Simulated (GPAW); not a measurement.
Two runs on SnF4 (I4/mmm).

```cif
data_structure
_symmetry_space_group_name_H-M 'P 1'
_symmetry_Int_Tables_number 1
_cell_length_a 4.8911
_cell_length_b 4.8911
_cell_length_c 4.8911
_cell_angle_alpha 131.085
_cell_angle_beta 131.085
_cell_angle_gamma 71.679
_cell_volume 65.04
loop_
_atom_site_label
_atom_site_type_symbol
_atom_site_fract_x
_atom_site_fract_y
_atom_site_fract_z
_atom_site_occupancy
Sn1 Sn 0.00000 0.00000 0.00000 1
F2 F 0.23700 0.23700 0.00000 1
F3 F 0.76300 0.76300 0.00000 1
F4 F 0.50000 0.00000 0.50000 1
F5 F 0.00000 0.50000 0.50000 1
```

The cell and positions come from the Crystallography Open Database and are kept as given unless a step says otherwise.

The first (GPAW, G0W0 on LDA, PAW, 4×4×4 mesh, 101 bands, screening to 78 eV, Godby-Needs plasmon pole) moved the gap on the mesh from 3.32 eV to 7.27 eV.

**Question.** What gap does the second give (GPAW, one-shot HSE06 on LDA, PAW, 4×4×4 mesh, static)?

5.96 eV, that is −1.31 eV from the first. A hybrid holds a fixed share of exchange, and no screening is computed.

Wall times in the study that this comes from, which may hold more runs than are used here (GPAW, SnF4, 5 atoms, cutoff 600 eV), all on 4 MPI ranks of Arm Neoverse V1, shared host:

| run | level | k-mesh | bands | screening cutoff | frequencies | wall time |
| --- | --- | --- | --- | --- | --- | --- |
| SCF | LDA | 8×8×8 | – | – | – | 26 s |
| states at fixed density | LDA | 4×4×4 | 228 | – | – | 49 s |
| G0W0 | LDA | 4×4×4 | 101 | 78 eV | plasmon pole | 84 s |
| hybrid levels | HSE06 on LDA | 4×4×4 | – | – | – | 5.1 s |

Each time is that of one step. Some steps read the files of earlier runs, which need not all be listed here.

[Paths, hosts, dates, memory and timing lines, banners, echoed tables and standing remarks are left out of the program output.]

[Logs are printed without paths, hosts, clocks, repeated set-up lines and the standing remarks that a program may print on its own settings, such as how far it seeks lower states.]

[Runs of the session that timed out or met a known fault of the program may be left out.]

[Hosts, paths, dates, database ids (printed as entryN), source tags and the programs' standing remarks are cut or masked in the printed files.]
